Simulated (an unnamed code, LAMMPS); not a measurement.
# Glassy 69SiO2-19Al2O3-6SrO-6Li2O (mol %) (106 atoms) in motion

How do the atoms of glassy 69SiO2-19Al2O3-6SrO-6Li2O (mol %) (106 atoms) move, and what local order do they keep?

Method: Kohn-Sham DFT, PBE, PAW (set soft_2), plane waves, in the unnamed code.

### 1. The starting structure

The cell holds 106 atoms: 22 Si, 12 Al, 2 Sr, 4 Li and 66 O. Its edges and angles: a = 11.257 Å, b = 11.257 Å, c = 11.257 Å, α = 90.0°, β = 90.0°, γ = 90.0°. 106 atoms (22 Si, 12 Al, 2 Sr, 4 Li, 66 O) placed at random at 2.56 g/cm³, melted at 4000 K for 10 ps at fixed volume with the Morse and Coulomb pair potential with partial charges (Pedone, Malavasi, Menziani, Cormack and Segre, J. Phys. Chem. B 110, 11780 (2006)). Quenched from 4000 K to 300 K at 50 K/ps and fixed volume, held 5 ps.

Before any run, some limits are plain. The quench rate of 50 K/ps far exceeds what a furnace or splat quench reaches, so expect more defects and frozen-in strain than in a real sample. The starting topology of bonds comes from the classical model. Sampling is at Γ alone, for a cell whose shortest periodic width is 11 Å.

### 2. The classical run that made the cell

A classical potential makes the cell.

This step: classical MD, Morse and Coulomb pair potential with partial charges (Pedone, Malavasi, Menziani, Cormack and Segre, J. Phys. Chem. B 110, 11780 (2006)) (LAMMPS 22 Jul 2025 - Update 4).

File in.lmp:

```
# melt-quench of Si22Al12Sr2Li4O66
units metal
atom_style charge
boundary p p p
region box block 0 11.2565 0 11.2565 0 11.2565
create_box 5 box
mass 1 28.0850   # Si
mass 2 26.9815   # Al
mass 3 87.6200   # Sr
mass 4 6.9400   # Li
mass 5 15.9990   # O
create_atoms 1 random 22 341389 NULL overlap 1.5 maxtry 2000
create_atoms 2 random 12 341396 NULL overlap 1.5 maxtry 2000
create_atoms 3 random 2 341403 NULL overlap 1.5 maxtry 2000
create_atoms 4 random 4 341410 NULL overlap 1.5 maxtry 2000
create_atoms 5 random 66 341417 NULL overlap 1.5 maxtry 2000
pair_style hybrid/overlay pedone 5.5 coul/long 8.0
pair_coeff * * coul/long
pair_coeff 1 5 pedone 0.340554 2.006700 2.100000 1   # Si-O
pair_coeff 2 5 pedone 0.361581 1.900442 2.164818 0.9   # Al-O
pair_coeff 3 5 pedone 0.019623 1.886000 3.328330 3   # Sr-O
pair_coeff 4 5 pedone 0.001114 3.429506 2.681360 1   # Li-O
pair_coeff 5 5 pedone 0.042395 1.379316 3.618701 22   # O-O
set type 1 charge 2.4
set type 2 charge 1.8
set type 3 charge 1.2
set type 4 charge 0.6
set type 5 charge -1.2
kspace_style pppm 1.0e-4
neigh_modify delay 0 every 1 check yes
thermo_style custom step time temp pe press density
thermo_modify norm yes
timestep 0.002
thermo 100
# [... 15 lines left out ...]
fix md all nvt temp 4000 300 0.2
run 37000 post no
unfix md
thermo 1250
fix md all nvt temp 300 300 0.2
run 2500 post no
unfix md
write_dump all custom glass.dump id type xs ys zs modify sort id
```

Run with:

```
> lmp -in in.lmp -log none -nocite
```

Numbers of over 12 decimals in the logs are rounded to 6 here.

The program printed:

```text
LAMMPS (22 Jul 2025 - Update 4)
Created orthogonal box = (0 0 0) to (11.2565 11.2565 11.2565)
Created 22 atoms
Created 12 atoms
Created 2 atoms
Created 4 atoms
Created 66 atoms
PPPM initialization ...
  G vector (1/distance) = 0.37928807
  grid = 12 12 12
  estimated relative force accuracy = 6.7960363e-05
   Step          Time           Temp          PotEng         Press         Density
         0   0              0             -3.7113413      476286.26      2.5619844
        86   0.172          0             -15.150831     -28021.863      2.5619844
Minimization stats:
[... 18 lines left out ...]
[... 1 line left out ...]
   Step          Time           Temp          PotEng         Press         Density
[... 12 lines left out ...]
   Step          Time           Temp          PotEng         Press         Density
     43000   86             315.73768     -15.346453     -11515.78       2.5619844
     43750   87.5           298.88427     -15.341981     -13624.022      2.5619844
     45000   90             274.28776     -15.34517      -10776.774      2.5619844
     45500   91             275.28458     -15.344388     -14667.828      2.5619844
```

### 3. Dynamics started at 300 K

A Nosé–Hoover thermostat steers the temperature while disturbing the dynamics little. The time step is 1.0 fs.

File input.yaml:

```yaml
crystal:
  lattice:
    - [11.2565, 0.0, 0.0]
    - [0.0, 11.2565, 0.0]
    - [0.0, 0.0, 11.2565]
  atoms:
    - { symbol: Si, position: [0.47374, 0.38344, 0.25578] }
    - { symbol: Si, position: [0.82058, 0.25729, 0.08377] }
    - { symbol: Si, position: [0.96484, 0.4923, 0.33544] }
    - { symbol: Si, position: [0.36984, 0.51894, 0.47769] }
    - { symbol: Si, position: [0.83976, 0.53478, 0.01979] }
    - { symbol: Si, position: [0.44462, 0.10458, 0.22641] }
    - { symbol: Si, position: [0.10086, 0.24747, 0.30305] }
    - { symbol: Si, position: [0.72655, 0.60686, 0.60777] }
    - { symbol: Si, position: [0.24667, 0.77374, 0.48072] }
    - { symbol: Si, position: [0.1998, 0.08037, 0.11576] }
    - { symbol: Si, position: [0.4003, 0.79669, 0.84386] }
    - { symbol: Si, position: [0.4499, 0.95312, 0.4592] }
    - { symbol: Si, position: [0.13588, 0.27018, 0.78875] }
    - { symbol: Si, position: [0.08526, 0.8755, 0.26328] }
    - { symbol: Si, position: [0.81564, 0.95074, 0.30193] }
    - { symbol: Si, position: [0.99975, 0.09732, 0.9334] }
    - { symbol: Si, position: [0.49402, 0.55268, 0.72634] }
    - { symbol: Si, position: [0.77046, 0.93275, 0.84982] }
    - { symbol: Si, position: [0.06867, 0.05804, 0.66055] }
    - { symbol: Si, position: [0.64044, 0.75793, 0.38597] }
    - { symbol: Si, position: [0.68645, 0.04477, 0.08784] }
    - { symbol: Si, position: [0.76831, 0.33946, 0.60184] }
    - { symbol: Al, position: [0.4297, 0.27161, 0.76495] }
    - { symbol: Al, position: [0.89062, 0.14309, 0.45958] }
    - { symbol: Al, position: [0.53488, 0.20935, 0.53843] }
    - { symbol: Al, position: [0.72035, 0.30216, 0.34274] }
    - { symbol: Al, position: [0.1343, 0.79795, 0.74] }
    - { symbol: Al, position: [0.54431, 0.0216, 0.71716] }
    - { symbol: Al, position: [0.25118, 0.22597, 0.54704] }
    - { symbol: Al, position: [0.10962, 0.45029, 0.5873] }
    - { symbol: Al, position: [0.07286, 0.64046, 0.14537] }
    - { symbol: Al, position: [0.89515, 0.69301, 0.80081] }
    - { symbol: Al, position: [0.70138, 0.54396, 0.23922] }
    - { symbol: Al, position: [0.95049, 0.45341, 0.7927] }
    - { symbol: Sr, position: [0.29088, 0.46195, 0.98209] }
    - { symbol: Sr, position: [0.41416, 0.67394, 0.15904] }
    - { symbol: Li, position: [0.02721, 0.64722, 0.58121] }
    - { symbol: Li, position: [0.09504, 0.82111, 0.97434] }
    - { symbol: Li, position: [0.44581, 0.05635, 0.9612] }
    - { symbol: Li, position: [0.64007, 0.78508, 0.98179] }
    - { symbol: O, position: [0.62, 0.41564, 0.27886] }
    - { symbol: O, position: [0.86822, 0.54955, 0.87606] }
    - { symbol: O, position: [0.16063, 0.20029, 0.18066] }
    - { symbol: O, position: [0.45682, 0.89926, 0.75639] }
    - { symbol: O, position: [0.03772, 0.37605, 0.28164] }
    - { symbol: O, position: [0.53574, 0.84519, 0.41271] }
    - { symbol: O, position: [0.96108, 0.57378, 0.07213] }
    - { symbol: O, position: [0.51306, 0.04656, 0.56001] }
    - { symbol: O, position: [0.89164, 0.00484, 0.88924] }
    - { symbol: O, position: [0.41183, 0.44731, 0.36768] }
    - { symbol: O, position: [0.00091, 0.16743, 0.36166] }
    - { symbol: O, position: [0.25676, 0.82013, 0.83508] }
    - { symbol: O, position: [0.95847, 0.10954, 0.59512] }
    - { symbol: O, position: [0.20833, 0.25176, 0.40395] }
    - { symbol: O, position: [0.06538, 0.93173, 0.70102] }
    - { symbol: O, position: [0.80025, 0.25605, 0.22537] }
    - { symbol: O, position: [0.95839, 0.92447, 0.30514] }
    - { symbol: O, position: [0.049, 0.52925, 0.70201] }
    - { symbol: O, position: [0.06191, 0.36137, 0.86508] }
    - { symbol: O, position: [0.16302, 0.8088, 0.37284] }
    - { symbol: O, position: [0.12665, 0.30756, 0.64968] }
    - { symbol: O, position: [0.17267, 0.74608, 0.59416] }
    - { symbol: O, position: [0.60055, 0.65892, 0.28987] }
    - { symbol: O, position: [0.59903, 0.22297, 0.40304] }
    - { symbol: O, position: [0.45682, 0.79083, 0.96694] }
    - { symbol: O, position: [0.73727, 0.47093, 0.55992] }
    - { symbol: O, position: [0.21026, 0.61194, 0.10798] }
    - { symbol: O, position: [0.63503, 0.59455, 0.72474] }
    - { symbol: O, position: [0.46593, 0.42383, 0.78482] }
    - { symbol: O, position: [0.74376, 0.83143, 0.32831] }
    - { symbol: O, position: [0.4469, 0.46102, 0.13382] }
    - { symbol: O, position: [0.64992, 0.27052, 0.63005] }
    - { symbol: O, position: [0.06429, 0.14899, 0.80616] }
    - { symbol: O, position: [0.11773, 0.05371, 0.99996] }
    - { symbol: O, position: [0.41824, 0.03406, 0.34555] }
    - { symbol: O, position: [0.67964, 0.69096, 0.50659] }
    - { symbol: O, position: [0.822, 0.27959, 0.47573] }
    - { symbol: O, position: [0.33176, 0.88759, 0.50905] }
    [... 22 atom lines left out ...]
    - { symbol: O, position: [0.05547, 0.79983, 0.1443] }
    - { symbol: O, position: [0.78232, 0.04264, 0.40087] }
    - { symbol: O, position: [0.85184, 0.65569, 0.66187] }
    - { symbol: O, position: [0.17329, 0.98034, 0.2143] }
    - { symbol: O, position: [0.68564, 0.95536, 0.97364] }
    - { symbol: O, position: [0.44942, 0.24937, 0.23005] }
kpoints:
  mp_grid: { grid: [1, 1, 1] }
hamiltonian:
  xc: pbe
scf:
  occupations: { method: gaussian, width: 0.025 }
output:
  forces: true
md:
  timestep: 1.0
  n_steps: 190
  ensemble: nvt_nose_hoover
  temperature: 300
  initial_velocities: maxwell_boltzmann
  seed: 9519
```

Run with:

```
> dft run input.yaml --threads 4 --pin off --max-ram 8192MiB --backend cpu --events-out ev --progress --plain --runs-dir out
```

The program printed:

```text
Warning: md: disabling space-group detection — thermal motion breaks the input geometry's symmetry, so no spatial operation reduces the k-mesh or symmetrises the density; time reversal is kept, so that k and −k are solved as one point where they differ and the mesh holds both, and exact exchange and, on two spinor components, a DFT+U term hold to it where the run has them: [...]
Engine: dft, aarch64-unknown-linux-gnu
Pseudopotentials: kind: paw
Pseudopotential: Si, paw, valence charge 4, recommended cutoff 420 eV (normal), Si.paw
Pseudopotential: Al, paw, valence charge 3, recommended cutoff 420 eV (normal), Al.paw
Pseudopotential: Sr, paw, valence charge 10, recommended cutoff 420 eV (normal), Sr.paw
Pseudopotential: Li, paw, valence charge 3, recommended cutoff 420 eV (normal), Li.paw
Pseudopotential: O, paw, valence charge 6, recommended cutoff 420 eV (normal), O.paw
[... 5 lines on functional and potentials left out ...]
Crystal: 106 atoms, lattice volume = 1426.298 Å³
Basis set: ecut = 420 eV, 27825 PW (Γ), exchange–correlation on 160×160×160 points (8 copies of the dense FFT grid, shifted against one another)
Bands: 382, of which v1, the nominal top of the filled ones, is band 276 counted from 1 (275 counted from 0)
Symmetry: 1 space group operations
k-points: 1
[... 11 lines on functional and potentials left out ...]
Initial density: superposition of atomic densities (neutral atoms: chi_scale 0, normalization atom), corrected by the library's trained network
Initial wavefunctions: pseudopotential atomic-orbital guess
Functional: x = pbe(κ = 0.804, μ = 0.219515), c = pbe(β = 0.066725)
SCF iter   1: F=—  HF=-65913.908556 eV  |F-HF|=—  |Δ(HF+E_count)|=         —  Δρ=2.21e-3  dr2=1.15e-1  ethr=1.77e-3  ⟨swp⟩=7.0  Hψ=1983  notcnv=0  defer=50
preconditioner: auto → Resta (q_TF=auto, 2.329 Å⁻¹)  ε∞=3.1  [insulator: Δε(μ)=3.178 eV  Ē_g=15.759 eV  σ=0.025 eV  W_gap=1.00  n_scr=304 (ndim 8)  ℏωp=22.8 eV  f_vac=0.154  D(μ)=0.00/eV (n_scr^D=0)  ε∞_Penn≈3.1]
SCF iter   2: F=—  HF=-65913.902975 eV  |F-HF|=—  |Δ(HF+E_count)|=   5.58e-3  Δρ=1.17e-3  dr2=2.83e-2  ethr=2.09e-5  ⟨swp⟩=2.0  Hψ=652  notcnv=0  defer=100
SCF iter   3: F=—  HF=-65913.902928 eV  |F-HF|=—  |Δ(HF+E_count)|=   4.77e-5  Δρ=5.78e-4  dr2=7.79e-3  ethr=5.13e-6  ⟨swp⟩=2.0  Hψ=507  notcnv=0  defer=100
SCF iter   4: F=—  HF=-65913.901989 eV  |F-HF|=—  |Δ(HF+E_count)|=   9.39e-4  Δρ=1.91e-4  dr2=6.33e-4  ethr=1.41e-6  ⟨swp⟩=2.0  Hψ=507  notcnv=0  defer=100
SCF iter   5: F=—  HF=-65913.902042 eV  |F-HF|=—  |Δ(HF+E_count)|=   5.34e-5  Δρ=1.09e-4  dr2=1.54e-4  ethr=1.15e-7  ⟨swp⟩=2.0  Hψ=504  notcnv=0  defer=100
SCF iter   6: F=—  HF=-65913.902059 eV  |F-HF|=—  |Δ(HF+E_count)|=   1.73e-5  Δρ=3.26e-5  dr2=1.44e-5  ethr=2.80e-8  ⟨swp⟩=2.0  Hψ=530  notcnv=0  defer=100
SCF iter   7: F=—  HF=-65913.899452 eV  |F-HF|=—  |Δ(HF+E_count)|=   2.61e-3  Δρ=1.38e-5  dr2=2.60e-6  ethr=2.61e-9  ⟨swp⟩=2.0  Hψ=658  notcnv=0  defer=100
SCF iter   8: F=—  HF=-65913.899454 eV  |F-HF|=—  |Δ(HF+E_count)|=   1.52e-6  Δρ=7.81e-6  dr2=7.73e-7  ethr=4.71e-10  ⟨swp⟩=2.0  Hψ=552  notcnv=0  defer=100
SCF iter   9: F=-65913.899454 eV  HF=-65913.899454 eV  |F-HF|=1.75e-8  |Δ(HF+E_count)|=   1.05e-7  Δρ=2.04e-6  dr2=5.50e-8  ethr=1.81e-11  ⟨swp⟩=3.0  Hψ=1213  notcnv=0
SCF 1 converged in 9 iterations: F = -65913.899454 eV  dr2 = 5.50e-8
  greatest PAW one-centre occupation: 1.000 electrons in one spin orbital (limit 2), on the Li atom at site 36 (counted from 0), in its partial waves of l = 0
md step     0: t =     0.00 fs  T =   300.0 K  F+E_penalty+E_count = -65913.89945367 eV  E_kin = 4.071690 eV  conserved = -65909.82776371 eV  (9 SCF iters)
[... from here on, the SCF cycles and remarks between the steps are left out ...]
md step     1: t =     1.00 fs  T =   306.9 K  F+E_penalty+E_count = -65913.99457398 eV  E_kin = 4.165830 eV  conserved = -65909.82874193 eV  (8 SCF iters)
md step     2: t =     2.00 fs  T =   323.6 K  F+E_penalty+E_count = -65914.22320871 eV  E_kin = 4.392479 eV  conserved = -65909.83070084 eV  (8 SCF iters)
md step     3: t =     3.00 fs  T =   347.8 K  F+E_penalty+E_count = -65914.55398473 eV  E_kin = 4.720631 eV  conserved = -65909.83322260 eV  (8 SCF iters)
md step     4: t =     4.00 fs  T =   376.5 K  F+E_penalty+E_count = -65914.94628868 eV  E_kin = 5.110044 eV  conserved = -65909.83584257 eV  (8 SCF iters)
md step     5: t =     5.00 fs  T =   406.6 K  F+E_penalty+E_count = -65915.35750205 eV  E_kin = 5.518368 eV  conserved = -65909.83816631 eV  (4 SCF iters)
md step     6: t =     6.00 fs  T =   435.2 K  F+E_penalty+E_count = -65915.74912991 eV  E_kin = 5.907205 eV  conserved = -65909.83994307 eV  (4 SCF iters)
md step     7: t =     7.00 fs  T =   460.2 K  F+E_penalty+E_count = -65916.09094752 eV  E_kin = 6.246282 eV  conserved = -65909.84105825 eV  (3 SCF iters)
md step     8: t =     8.00 fs  T =   480.1 K  F+E_penalty+E_count = -65916.36305980 eV  E_kin = 6.515560 eV  conserved = -65909.84150544 eV  (4 SCF iters)
md step     9: t =     9.00 fs  T =   494.1 K  F+E_penalty+E_count = -65916.55620074 eV  E_kin = 6.705586 eV  conserved = -65909.84135620 eV  (3 SCF iters)
md step    10: t =    10.00 fs  T =   502.2 K  F+E_penalty+E_count = -65916.67069905 eV  E_kin = 6.816485 eV  conserved = -65909.84074419 eV  (8 SCF iters)
md step    11: t =    11.00 fs  T =   505.1 K  F+E_penalty+E_count = -65916.71451279 eV  E_kin = 6.856035 eV  conserved = -65909.83982649 eV  (4 SCF iters)
md step    12: t =    12.00 fs  T =   503.8 K  F+E_penalty+E_count = -65916.70074554 eV  E_kin = 6.837206 eV  conserved = -65909.83876159 eV  (4 SCF iters)
md step    13: t =    13.00 fs  T =   499.2 K  F+E_penalty+E_count = -65916.64507509 eV  E_kin = 6.775584 eV  conserved = -65909.83769284 eV  (4 SCF iters)
md step    14: t =    14.00 fs  T =   492.7 K  F+E_penalty+E_count = -65916.56347062 eV  E_kin = 6.687103 eV  conserved = -65909.83672625 eV  (4 SCF iters)
md step    15: t =    15.00 fs  T =   485.3 K  F+E_penalty+E_count = -65916.47044904 eV  E_kin = 6.586284 eV  conserved = -65909.83593049 eV  (4 SCF iters)
md step    16: t =    16.00 fs  T =   477.8 K  F+E_penalty+E_count = -65916.37792842 eV  E_kin = 6.485076 eV  conserved = -65909.83534045 eV  (3 SCF iters)
md step    17: t =    17.00 fs  T =   471.0 K  F+E_penalty+E_count = -65916.29461025 eV  E_kin = 6.392219 eV  conserved = -65909.83496565 eV  (3 SCF iters)
md step    18: t =    18.00 fs  T =   465.1 K  F+E_penalty+E_count = -65916.22578973 eV  E_kin = 6.313053 eV  conserved = -65909.83479619 eV  (3 SCF iters)
md step    19: t =    19.00 fs  T =   460.5 K  F+E_penalty+E_count = -65916.17351276 eV  E_kin = 6.249672 eV  conserved = -65909.83480309 eV  (4 SCF iters)
md step    20: t =    20.00 fs  T =   456.9 K  F+E_penalty+E_count = -65916.13702349 eV  E_kin = 6.201369 eV  conserved = -65909.83494546 eV  (8 SCF iters)
md step    21: t =    21.00 fs  T =   454.3 K  F+E_penalty+E_count = -65916.11342934 eV  E_kin = 6.165298 eV  conserved = -65909.83517595 eV  (4 SCF iters)
md step    22: t =    22.00 fs  T =   452.2 K  F+E_penalty+E_count = -65916.09849881 eV  E_kin = 6.137282 eV  conserved = -65909.83544438 eV  (4 SCF iters)
md step    23: t =    23.00 fs  T =   450.4 K  F+E_penalty+E_count = -65916.08749775 eV  E_kin = 6.112636 eV  conserved = -65909.83570448 eV  (4 SCF iters)
[...]
md step   183: t =   183.00 fs  T =   338.7 K  F+E_penalty+E_count = -65917.48765957 eV  E_kin = 4.597427 eV  conserved = -65909.84173369 eV  (4 SCF iters)
md step   184: t =   184.00 fs  T =   336.4 K  F+E_penalty+E_count = -65917.47114327 eV  E_kin = 4.565425 eV  conserved = -65909.84196069 eV  (4 SCF iters)
md step   185: t =   185.00 fs  T =   333.5 K  F+E_penalty+E_count = -65917.44646905 eV  E_kin = 4.525687 eV  conserved = -65909.84197989 eV  (4 SCF iters)
md step   186: t =   186.00 fs  T =   330.0 K  F+E_penalty+E_count = -65917.41383338 eV  E_kin = 4.478460 eV  conserved = -65909.84177191 eV  (3 SCF iters)
md step   187: t =   187.00 fs  T =   326.2 K  F+E_penalty+E_count = -65917.37692142 eV  E_kin = 4.427414 eV  conserved = -65909.84137688 eV  (3 SCF iters)
md step   188: t =   188.00 fs  T =   322.6 K  F+E_penalty+E_count = -65917.34228547 eV  E_kin = 4.379018 eV  conserved = -65909.84088536 eV  (3 SCF iters)
md step   189: t =   189.00 fs  T =   319.9 K  F+E_penalty+E_count = -65917.31793896 eV  E_kin = 4.341151 eV  conserved = -65909.84041535 eV  (4 SCF iters)
md step   190: t =   190.00 fs  T =   318.4 K  F+E_penalty+E_count = -65917.31148601 eV  E_kin = 4.321255 eV  conserved = -65909.84008602 eV  (8 SCF iters)
SCF converged after 8 iterations
Free energy (F): -65917.311486 eV
Harris-Foulkes:  -65917.311486 eV  (|F-HF|=7.52e-9)
Internal energy: -65917.311486 eV  (E = F + TS)
E sigma→0 (E₀):  -65917.311486 eV
Fermi energy:    5.190759 eV
--- Per-component energies (eV) ---
  E_band       = -2683.265776
  E_kinetic    = 13596.681751
  E_local      = -36397.535177  (includes V_loc(G=0)·N_el)
  E_nonlocal   = 4078.155325
  E_hartree    = 13360.667923
  E_xc         = -6999.774279
  E_vxc        = -8034.805025  (∫ρ·V_xc dr)
  E_paw        = -32847.276164  (= ΣΔE_a)
  E_vpaw       = -2647.268587  (= ΣTr[D̂ρ^β])
  E_aug_tail   = 0.167258  (compensation charges beyond the density's cutoff)
  E_ewald      = -20708.398123
  E_smearing   = -0.000000  (= −TS)
  E_closure    = 0.000000  (closes the sum)
  Σ components = -65917.311486   (vs F -65917.311486, Δ=0.00e0)
--- Forces (eV/Å), atoms counted from 1 ---
  atom   1  Si     0.30300311    -1.39721210     0.43674334
  atom   2  Si     0.63788698     0.14943529    -2.00505564
  atom   3  Si    -0.13845053    -1.39882261     1.02240031
  atom   4  Si    -0.35927643    -1.11613636     0.25251419
  atom   5  Si    -2.18622069    -2.40540117     0.81986247
  atom   6  Si    -2.26219543     1.16074328     1.21801868
  atom   7  Si    -0.71017427     0.62579237    -0.72883692
  atom   8  Si     0.39773741    -0.29640447    -0.50309986
  atom   9  Si     1.59796890    -0.73793422     1.37785945
  atom  10  Si     0.80031822     0.89931835     0.90838700
  atom  11  Si    -0.70597204     0.46973613    -0.16046959
  atom  12  Si    -2.12034263    -0.38990567     0.79787801
  atom  13  Si    -0.76670623     1.44041332    -0.22939777
  atom  14  Si    -1.43310999     1.13650985     0.73715312
[...]
atom 105  O     -0.81243468     0.46485638     2.75269958
  atom 106  O      0.35387591     1.56627718    -0.29151727
  max |Σ_I F_I| component: 1.45e-4 eV/Å
--- MD trajectory: 190 steps, t = 0.0 → 190.0 fs ---
  final state: T = 318.4 K   F+E_penalty+E_count = -65917.31148601 eV   E_kin = 4.321255 eV
  conserved energy: peak-to-peak 1.443e-2 eV (1.361e-4 eV/atom) over 190.0 fs
```

Elapsed: 25 min, on 4 threads of Arm Neoverse V1, shared host; peak memory 2 GiB.

The program notes that it switched symmetry off.

The trajectory, sampled:

| time (fs) | T (K) | potential (meV/atom) | conserved (meV/atom) |
| --- | --- | --- | --- |
| 0.0 | 300 | 0.0 | 0.00 |
| 13.0 | 499 | -25.9 | -0.09 |
| 25.0 | 446 | -20.4 | -0.08 |
| 38.0 | 417 | -18.7 | -0.06 |
| 51.0 | 472 | -28.6 | -0.08 |
| 63.0 | 472 | -31.5 | -0.11 |
| 76.0 | 415 | -27.0 | -0.09 |
| 89.0 | 407 | -28.1 | -0.09 |
| 101.0 | 372 | -25.4 | -0.09 |
| 114.0 | 434 | -35.1 | -0.12 |
| 127.0 | 368 | -28.7 | -0.09 |
| 139.0 | 356 | -29.1 | -0.11 |
| 152.0 | 396 | -36.2 | -0.13 |
| 165.0 | 376 | -35.8 | -0.12 |
| 177.0 | 356 | -35.2 | -0.12 |
| 190.0 | 318 | -32.2 | -0.12 |

Mean square displacement from the first frame to the last: Si 0.075 Å², Al 0.057 Å², Sr 0.20 Å², Li 0.92 Å², O 0.12 Å².

[end of part 1 of 3]

[Logs are printed without paths, hosts, clocks, repeated set-up lines and the standing remarks that a program may print on its own settings, such as how far it seeks lower states.]

[Hosts, paths, dates, database ids (printed as entryN), source tags and the programs' standing remarks are cut or masked in the printed files.]
